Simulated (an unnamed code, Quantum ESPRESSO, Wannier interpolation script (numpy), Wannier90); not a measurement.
# ZrTi: spin Hall conductivity from Wannier functions, part 2 of 3

Wanted: a Wannier model of ZrTi with spin–orbit coupling and its spin Hall conductivity.

Quantum ESPRESSO and Wannier90; PBE, plane waves, spinors with spin–orbit coupling; Wannier interpolation.

So far. Step 2 (SCF on spinors): The run, held to time reversal, converged; its Fermi energy lies at 13.62 eV on this program's zero.

### Step 7. Check of the interpolation

Level of this step: PBE plane-wave DFT on spinors with spin-orbit coupling, PseudoDojo norm-conserving fully relativistic potentials; Wannier interpolation (Wannier90).

Before any sum the model is held against the path.

File w.win:

```
(the same file with)
geninterp = true
```

Started as:

```bash
> OMP_NUM_THREADS=1 postw90.x w > geninterp.out
```

The log of the run:

```text
[excerpt: banners, tables of k-points and intermediate centres left out]
                                    SYSTEM
                                    ------
                              Lattice Vectors (Ang)
                    a_1     3.108994   0.000000   0.000000
                    a_2    -1.554497   2.692468   0.000000
                    a_3     0.000000   0.000000   4.920467
                   Unit Cell Volume:      41.18858  (Ang^3)
                        Reciprocal-Space Vectors (Ang^-1)
                    b_1     2.020970   1.166808  -0.000000
                    b_2     0.000000   2.333616   0.000000
                    b_3     0.000000  -0.000000   1.276949
 *----------------------------------------------------------------------------*
 |   Site       Fractional Coordinate          Cartesian Coordinate (Ang)     |
 +----------------------------------------------------------------------------+
 | zr   1   0.00000   0.00000   0.00000   |    0.00000   0.00000   0.00000    |
 | ti   1   0.33333   0.66667   0.50000   |   -0.00000   1.79498   2.46023    |
 *----------------------------------------------------------------------------*
 *-------------------------------- POSTW90 -----------------------------------*
 |  Number of Wannier Functions               :                36             |
 |  Number of electrons per state             :                 1             |
 |  Scissor shift applied to conduction bands :             0.000             |
 |  Number of valence bands                   :       not defined             |
 |  Fermi energy (eV)                         :             0.000             |
 |  Output verbosity (1=low, 5=high)          :                 1             |
 |  Timing Level (1=low, 5=high)              :                 1             |
[... cut ...]
 *----------------------------------------------------------------------------*
 *----------------------------------------------------------------------------*
 *------------------------Generic Band Interpolation--------------------------*
 |  Compute Properties at given k-points      :                 T             |
 |  Calculate band gradients                  :                 F             |
 |  Write data into a single file             :                 T             |
 *----------------------------------------------------------------------------*
 *---------------------------------- K-MESH ----------------------------------*
 +----------------------------------------------------------------------------+
 |                    Distance to Nearest-Neighbour Shells                    |
 |                    ------------------------------------                    |
 |          Shell             Distance (Ang^-1)          Multiplicity         |
 |          -----             -----------------          ------------         |
 +----------------------------------------------------------------------------+
 | The b-vectors are chosen automatically                                     |
 | The following shells are used:                       1,  2                 |
 +----------------------------------------------------------------------------+
 |                        Shell   # Nearest-Neighbours                        |
 |                        -----   --------------------                        |
 |                          1               2                                 |
 |                          2               6                                 |
 +----------------------------------------------------------------------------+
 | Completeness relation is fully satisfied [Eq. (B1), PRB 56, 12847 (1997)]  |
 +----------------------------------------------------------------------------+
 |                  b_k Vectors (Ang^-1) and Weights (Ang^2)                  |
 |                  ----------------------------------------                  |
 |            No.         b_k(x)      b_k(y)      b_k(z)        w_b           |
 |            ---        --------------------------------     --------        |
 +----------------------------------------------------------------------------+
 |                           b_k Directions (Ang^-1)                          |
 |                           -----------------------                          |
 |            No.           x           y           z                         |
 |            ---        --------------------------------                     |
 +----------------------------------------------------------------------------+
 Reading restart information from file w.chk :
 written on   at 01:17:55 ... done
 *---------------------------------------------------------------------------*
 |                      Generic Band Interpolation routines                  |
 *---------------------------------------------------------------------------*
 |                                All done.                                  |
 *---------------------------------------------------------------------------*
 *===========================================================================*
 *===========================================================================*
 All done: postw90 exiting
```

Hardware: 1 MPI rank of Arm Neoverse V1, shared host.

Wannier model against the run's bands. Electronic bands along the path, in eV, zero at the Fermi level; # counts the bands kept:

```tsv
point	#5	#6	#7	#8	#9	#10	#11	#12
Γ	0.67	0.67	0.72	0.72	0.86	0.86	0.99	0.99
halfway	-0.92	-0.92	-0.49	-0.49	0.65	0.65	0.90	0.90
M	-2.03	-2.03	-0.48	-0.48	0.41	0.41	0.63	0.63
halfway	-1.76	-1.75	-0.78	-0.77	0.18	0.20	0.50	0.51
K	-1.30	-1.21	-1.17	-1.13	0.01	0.04	0.32	0.34
halfway	-1.14	-1.14	-0.91	-0.90	0.47	0.47	0.66	0.66
Γ	0.67	0.67	0.72	0.72	0.86	0.86	0.99	0.99
halfway	0.36	0.36	0.54	0.54	0.57	0.57	0.61	0.61
A	-0.08	-0.08	0.02	0.02	0.58	0.58	0.60	0.60
halfway	-0.70	-0.70	-0.64	-0.64	0.32	0.32	0.49	0.49
L	-0.96	-0.96	-0.76	-0.76	1.07	1.07	1.38	1.38
```

The same for DFT:

```tsv
point	#5	#6	#7	#8	#9	#10	#11	#12
Γ	0.67	0.67	0.72	0.72	0.86	0.86	0.99	0.99
M	-2.03	-2.03	-0.49	-0.49	0.42	0.42	0.64	0.64
K	-1.31	-1.23	-1.22	-1.16	-0.01	0.03	0.32	0.33
Γ	0.67	0.67	0.72	0.72	0.86	0.86	0.99	0.99
A	0.00	0.00	0.07	0.07	0.57	0.57	0.60	0.60
L	-0.96	-0.96	-0.78	-0.78	0.96	0.96	1.36	1.36
```

Numbers from this step:

```yaml
miss_along_the_path_near_the_fermi_energy_r_m_s: 0.0171 eV
miss_along_the_path_near_the_fermi_energy_largest: 0.1049 eV
```

### Step 8. Berry-phase sums

The spin Berry curvature peaks sharply where spin–orbit coupling splits states near the Fermi energy, so the sum is repeated on finer meshes, and a temperature smooths the occupation step.

A script takes Wannier90's subspace and gauge as they are, with no iterations of its own, and reads the exact spin matrices. Pairs of states closer than 0.02 eV are damped in the spin and orbital sums (the key broadening serves the optics alone). Meshes are rounded to multiples of the Wannier mesh, and the results are averaged over the point group, which imposes its zeros and equalities. 

File berry.in:

```
seed = w
model = wannier90
reduce_mesh = true
fermi_energy = 13.61555
temperature = 300
threads = 4
electrons = 8
meshes = 30 30 18  60 60 36  90 90 54
outer_window = 7.56 49.22
frozen_window = 7.56 16.62
broadening = 0.05
plane = -0.5 -0.5 -0.0  1 0 0  0 1 0
plane_points = 61
node_window = 0.2
node_mesh = 14
filled_bands = 8
```

Started as:

```bash
> python berry.py berry.in
```

The log of the run:

```text
Wannier interpolation of Berry-phase quantities

 bands 74, functions 36, k-points 75 (5 5 3), neighbours 8
 states in the outer window: 68 to 72; frozen: 14 to 20
 subspace: Omega_I = 35.2142 A^2 [...]; least singular value of the projections 3.51e-02; [...]; share on the trial orbitals 0.9738
 total spread 60.0492 A^2
   n      centre (A)                     spread (A^2)
   1    0.0000    0.0000    0.0000     2.5659
   2    0.0000    0.0000    0.0000     2.5659
   3    0.0000    0.0000    0.0000     2.7892
   4    0.0000    0.0000    0.0000     2.7892
   5    0.0000   -0.0290    0.0000     2.7704
   6    0.0000   -0.0290    0.0000     2.7704
[...]
sums are averaged over 24 operations of the point group (12 with time reversal)
 Fermi level of the model for 8 electrons at 300 K: 13.5944 eV (-21 meV from the typed one)
 model ready after 7 s

 anomalous Hall conductivity at the Fermi level (S/cm)
   mesh            T = 0: yz          zx          xy    |  T: yz          zx          xy       seconds   points summed
   30   30   18          0.0         0.0         0.0  |         0.0         0.0         0.0      12.5     16200
   60   60   36          0.0         0.0         0.0  |         0.0         0.0         0.0       7.7      9975
   90   90   54          0.0         0.0         0.0  |         0.0         0.0         0.0      20.3     27750
 mesh 30 30 18: spin Hall z:xy x:yz y:zx    -196.9     -30.8      23.5; orbital    2846.5    5200.1    4209.8; Nernst   0.000   0.000   0.000
 mesh 60 60 36: spin Hall z:xy x:yz y:zx    -201.2     -27.7      23.4; orbital    2846.5    5201.8    4208.8; Nernst   0.000   0.000   0.000
 mesh 90 90 54: spin Hall z:xy x:yz y:zx    -199.9     -30.2      24.1; orbital    2846.1    5201.6    4208.8; Nernst   0.000   0.000   0.000
 largest part removed by the averaging on the shifted mesh 30 30 18 (noise of model and mesh): ahc 12, shc 6, ohc 4

 at the Fermi level, T = 300 K: states below 8.000, density of states 1.984 /eV a cell
[...]
plasma energies xx yy zz (eV):    3.714    3.714    3.322
[...]
spin Hall conductivity ((hbar/e) S/cm); rows current, columns field
   x         0.0        0.0        0.0
             0.0        0.0      -30.2
             0.0      -24.1        0.0
   y         0.0        0.0       30.2
             0.0        0.0        0.0
            24.1        0.0        0.0
   z         0.0     -199.9        0.0
           199.9        0.0        0.0
             0.0        0.0        0.0
 orbital (atom-centred) Hall conductivity ((hbar/e) S/cm); rows current, columns field
   x         0.0        0.0        0.0
             0.0        0.0     5201.6
             0.0    -4208.8        0.0
   y         0.0        0.0    -5201.6
             0.0        0.0        0.0
          4208.8        0.0        0.0
   z         0.0     2846.1        0.0
         -2846.1        0.0        0.0
             0.0        0.0        0.0
[...]
curvature map on 61 x 61 points: largest |Omega| x y z (A^2)        0.0        0.0        9.6

 touching points of neighbouring bands within 0.2 eV: 40 found (9 s; the search isn't exhaustive)
    k (fractional)              lower band  E-EF (eV)  Chern number
   0.0005  -0.0006  -0.4995        7       0.045 line or unresolved
   0.0004  -0.0004  -0.4859        5      -0.062 line or unresolved
   0.1478   0.0000  -0.3985        7      -0.025 line or unresolved
   0.0000   0.1478  -0.3985        7      -0.025 line or unresolved
   0.0000  -0.1400   0.3812        7       0.051 line or unresolved
  -0.1382   0.0000   0.3774        7       0.069 line or unresolved
  -0.1483   0.1483  -0.3996        7      -0.030 line or unresolved
   0.1483  -0.1483  -0.3996        7      -0.030 line or unresolved
   0.0000  -0.1265  -0.3549        7       0.170 line or unresolved
  -0.1265   0.0000  -0.3549        7       0.170 line or unresolved
   0.0000   0.1403  -0.1024        7       0.084 line or unresolved
   0.1410   0.0000  -0.1023        7       0.080 line or unresolved
   0.1819   0.0000   0.0705        7      -0.174 line or unresolved
   0.0000   0.1824   0.0695        7      -0.177 line or unresolved
   0.1583   0.1583  -0.4814        9       0.141 line or unresolved
   0.4589   0.2286   0.5000       11       0.105 line or unresolved
   0.2286   0.4589   0.5000       11       0.105 line or unresolved
  -0.3167   0.1583   0.4814        9       0.141 line or unresolved
   0.1583  -0.3167   0.4814        9       0.141 line or unresolved
  -0.3220  -0.3220   0.2567       11       0.119 line or unresolved
  -0.2619  -0.4792   0.5000       11       0.080 line or unresolved
  -0.4792  -0.2619   0.5000       11       0.080 line or unresolved
   0.3220   0.3220  -0.2567       11       0.119 line or unresolved
   0.2331   0.3013  -0.5000       11       0.098 line or unresolved
   0.3013   0.2331   0.5000       11       0.098 line or unresolved
  -0.3333  -0.3333   0.2573       11       0.112 line or unresolved
   0.1953  -0.0992  -0.0209        6      -0.143 line or unresolved
  -0.0992   0.1953  -0.0209        6      -0.143 line or unresolved
  -0.3333  -0.3333  -0.2790       10       0.075 line or unresolved
  -0.3951  -0.2147   0.5000       11       0.125 line or unresolved
  -0.2147  -0.3951   0.5000       11       0.125 line or unresolved
   0.1951  -0.0937   0.0210        6      -0.142 line or unresolved
  -0.0937   0.1951   0.0210        6      -0.142 line or unresolved
  -0.3333  -0.3333   0.2790       10       0.075 line or unresolved
   0.3220   0.3561  -0.2567       11       0.119 line or unresolved
   0.3561   0.3220  -0.2567       11       0.119 line or unresolved
  -0.3561  -0.3220  -0.2567       11       0.119 line or unresolved
  -0.3220  -0.3561  -0.2567       11       0.119 line or unresolved
   0.3220   0.3561   0.2567       11       0.119 line or unresolved
   0.3561   0.3220   0.2567       11       0.119 line or unresolved

 hybrid Wannier centres of the lowest 8 bands of the model
   normal  place   least direct gap (eV)   Z2
   b1      0.0          0.008      not separated
   b1      0.5          0.080                  0
   b2      0.0          0.008      not separated
   b2      0.5          0.080                  0
   b3      0.0          0.019                  1
   b3      0.5          0.255                  0

 done after 75 s
```

Wall time 76 s (4 threads); peak memory 0.42 GiB; 3.5 min of CPU time.

Counting electrons on the dense mesh moves the Fermi energy by -21 meV from the typed one; the mesh and smearing of the self-consistent run and the miss of the model all enter. All sums of the script use the moved value.

The model follows the run's bands within 1.5 eV of the Fermi energy to 17 meV r.m.s. and 105 meV at worst, inside the 50 and 400 meV that were set as limits.

On the meshes from coarse to fine the spin Hall component z:xy at 300 K reads -197, -201 and -200 (hbar/e) S/cm. The last step changes it by under 1 %, so at the Fermi energy the sum has settled for this model.

T = 300 K, mesh [90, 90, 54]. Table of spin Hall conductivity by shift of the Fermi energy, zero at the neutral filling; values in (hbar/e) S/cm:

```tsv
shift of the Fermi energy (eV)	z:xy	x:yz	y:zx
-1.50	156	156	85.5
-1.40	147	135	52.2
-1.35	111	133	46.2
-1.25	-22.2	88.8	18.5
-1.20	-22.2	57.9	5.9
-1.10	-72.2	38.3	24.3
-1.00	-43.5	87.8	108
-0.95	-16.9	88.8	139
-0.85	-8.5	83.9	211
-0.75	-69.3	32.7	193
-0.70	-102	0.8	138
-0.60	-154	-88.8	20.2
-0.55	-173	-38.1	79.5
-0.45	-176	7.7	111
-0.35	-132	67.4	78.5
-0.30	-151	31	16.9
-0.20	-178	-9.1	10.8
-0.10	-159	-24	32.1
-0.05	-162	-28.8	37.3
0.00	-200	-30.2	24.1
0.05	-211	-22.3	-34.5
0.10	-116	-47.7	-108
0.20	-13.1	-263	-90.4
0.30	-37.8	-441	8.4
0.35	-64.1	-480	25.6
0.45	-151	-515	-0.2
0.55	-406	-545	-77.1
0.60	-528	-620	-171
0.70	-559	-908	-508
0.75	-453	-883	-523
0.85	-223	-591	-291
0.95	-149	-229	-32.3
1.00	-31.5	-160	-14.2
1.10	55.6	-248	-102
1.20	42.9	-344	-73.3
1.25	47.4	-342	-25.4
1.35	64	-370	-48.8
1.40	76.2	-360	-78.5
1.50	58.6	-172	62.7
```

Sign(Ω) log10(1 + |Ω|/Å²), Ω along z of the filled states over k along [1.0, 0.0, 0.0] and k along [0.0, 1.0, 0.0].

Ten even steps from '0' (-0.50) to '9' (0.50), each cell a mean:
```
545578999876554544321000123445
445567899987655444321000012344
444556789998655444321000000123
233445678888765443321000000012
112234567766765432211000000000
000112355533455432100000000000
000012345421124432210000011110
110012356645455566421001122222
332112368834555348752112233333
444332347834455444774223344444
544444445534444444355444444455
445555555446555455564455555554
555556677522555445561256766555
666667788742156444561136788766
777778899875334445453346789988
988889999987765578875456789999
999999999998765445664446788999
999999999887765432332234567788
789999999876655432111123455667
678999999876555443100012344555
556789999876554443210001234455
455678999876554444321000124454
```
Columns: k along [1.0, 0.0, 0.0] from -0.5 to 0.5; rows upwards: k along [0.0, 1.0, 0.0] from -0.5 to 0.5.

Touching points found near the Fermi energy:

```tsv
k1	k2	k3	lower band of the model	E - EF (eV)	Chern number (0: line or unresolved)
5.00e-4	-6.00e-4	-0.4995	7	0.045	0
4.00e-4	-4.00e-4	-0.4859	5	-0.062	0
0.1478	0	-0.3985	7	-0.025	0
0	0.1478	-0.3985	7	-0.025	0
0	-0.14	0.3812	7	0.051	0
-0.1382	0	0.3774	7	0.069	0
-0.1483	0.1483	-0.3996	7	-0.03	0
0.1483	-0.1483	-0.3996	7	-0.03	0
0	-0.1265	-0.3549	7	0.17	0
-0.1265	0	-0.3549	7	0.17	0
0	0.1403	-0.1024	7	0.084	0
0.141	0	-0.1023	7	0.08	0
0.1819	0	0.0705	7	-0.174	0
0	0.1824	0.0695	7	-0.177	0
0.1583	0.1583	-0.4814	9	0.141	0
0.4589	0.2286	0.5	11	0.105	0
0.2286	0.4589	0.5	11	0.105	0
-0.3167	0.1583	0.4814	9	0.141	0
0.1583	-0.3167	0.4814	9	0.141	0
-0.322	-0.322	0.2567	11	0.119	0
-0.2619	-0.4792	0.5	11	0.08	0
-0.4792	-0.2619	0.5	11	0.08	0
0.322	0.322	-0.2567	11	0.119	0
0.2331	0.3013	-0.5	11	0.098	0
0.3013	0.2331	0.5	11	0.098	0
-0.3333	-0.3333	0.2573	11	0.112	0
0.1953	-0.0992	-0.0209	6	-0.143	0
-0.0992	0.1953	-0.0209	6	-0.143	0
-0.3333	-0.3333	-0.279	10	0.075	0
-0.3951	-0.2147	0.5	11	0.125	0
-0.2147	-0.3951	0.5	11	0.125	0
0.1951	-0.0937	0.021	6	-0.142	0
-0.0937	0.1951	0.021	6	-0.142	0
-0.3333	-0.3333	0.279	10	0.075	0
0.322	0.3561	-0.2567	11	0.119	0
0.3561	0.322	-0.2567	11	0.119	0
-0.3561	-0.322	-0.2567	11	0.119	0
-0.322	-0.3561	-0.2567	11	0.119	0
0.322	0.3561	0.2567	11	0.119	0
0.3561	0.322	0.2567	11	0.119	0
```

Lorentzian half width 0.05 eV; sound only where both levels lie in the frozen window. Interband conductivity against photon energy:

```tsv
photon energy (eV)	Re xx = Re yy (S/cm)	Re zz (S/cm)
0.0000	852	1230
0.2500	1993	2988
0.5000	2640	8157
0.7500	5347	7526
1.0000	7685	8891
1.2500	7199	11126
1.5000	7466	9788
1.7500	8230	5811
2.0000	8103	5373
2.2500	7932	6322
2.5000	6805	6194
2.7500	6353	6067
3.0000	6140	6437
3.2500	6575	5944
3.5000	6667	6202
3.7500	5953	6044
4.0000	5626	5021
4.2500	5724	5147
4.5000	6018	5480
4.7500	4991	5122
5.0000	4069	3980
5.2500	3363	3007
5.5000	3479	3003
5.7500	2615	2724
6.0000	2281	2388
```

(Continued in part 3 of 3.)

[Logs and program files are shortened in this print: banners, set-up blocks, solver, clock and traceback lines can be left out without a mark of their own.]

[Logs are printed without paths, hosts, clocks, repeated set-up lines and the standing remarks that a program may print on its own settings, such as how far it seeks lower states.]

[Hosts, paths, dates, database ids (printed as entryN), source tags and the programs' standing remarks are cut or masked in the printed files.]

[Where a cell is said to come from a database of computed structures, the database is the Materials Project.]

[Lattice constants of own cells that a recipe calls measured were typed without a cited source.]

[This study's Quantum ESPRESSO runs used version 7.5.]
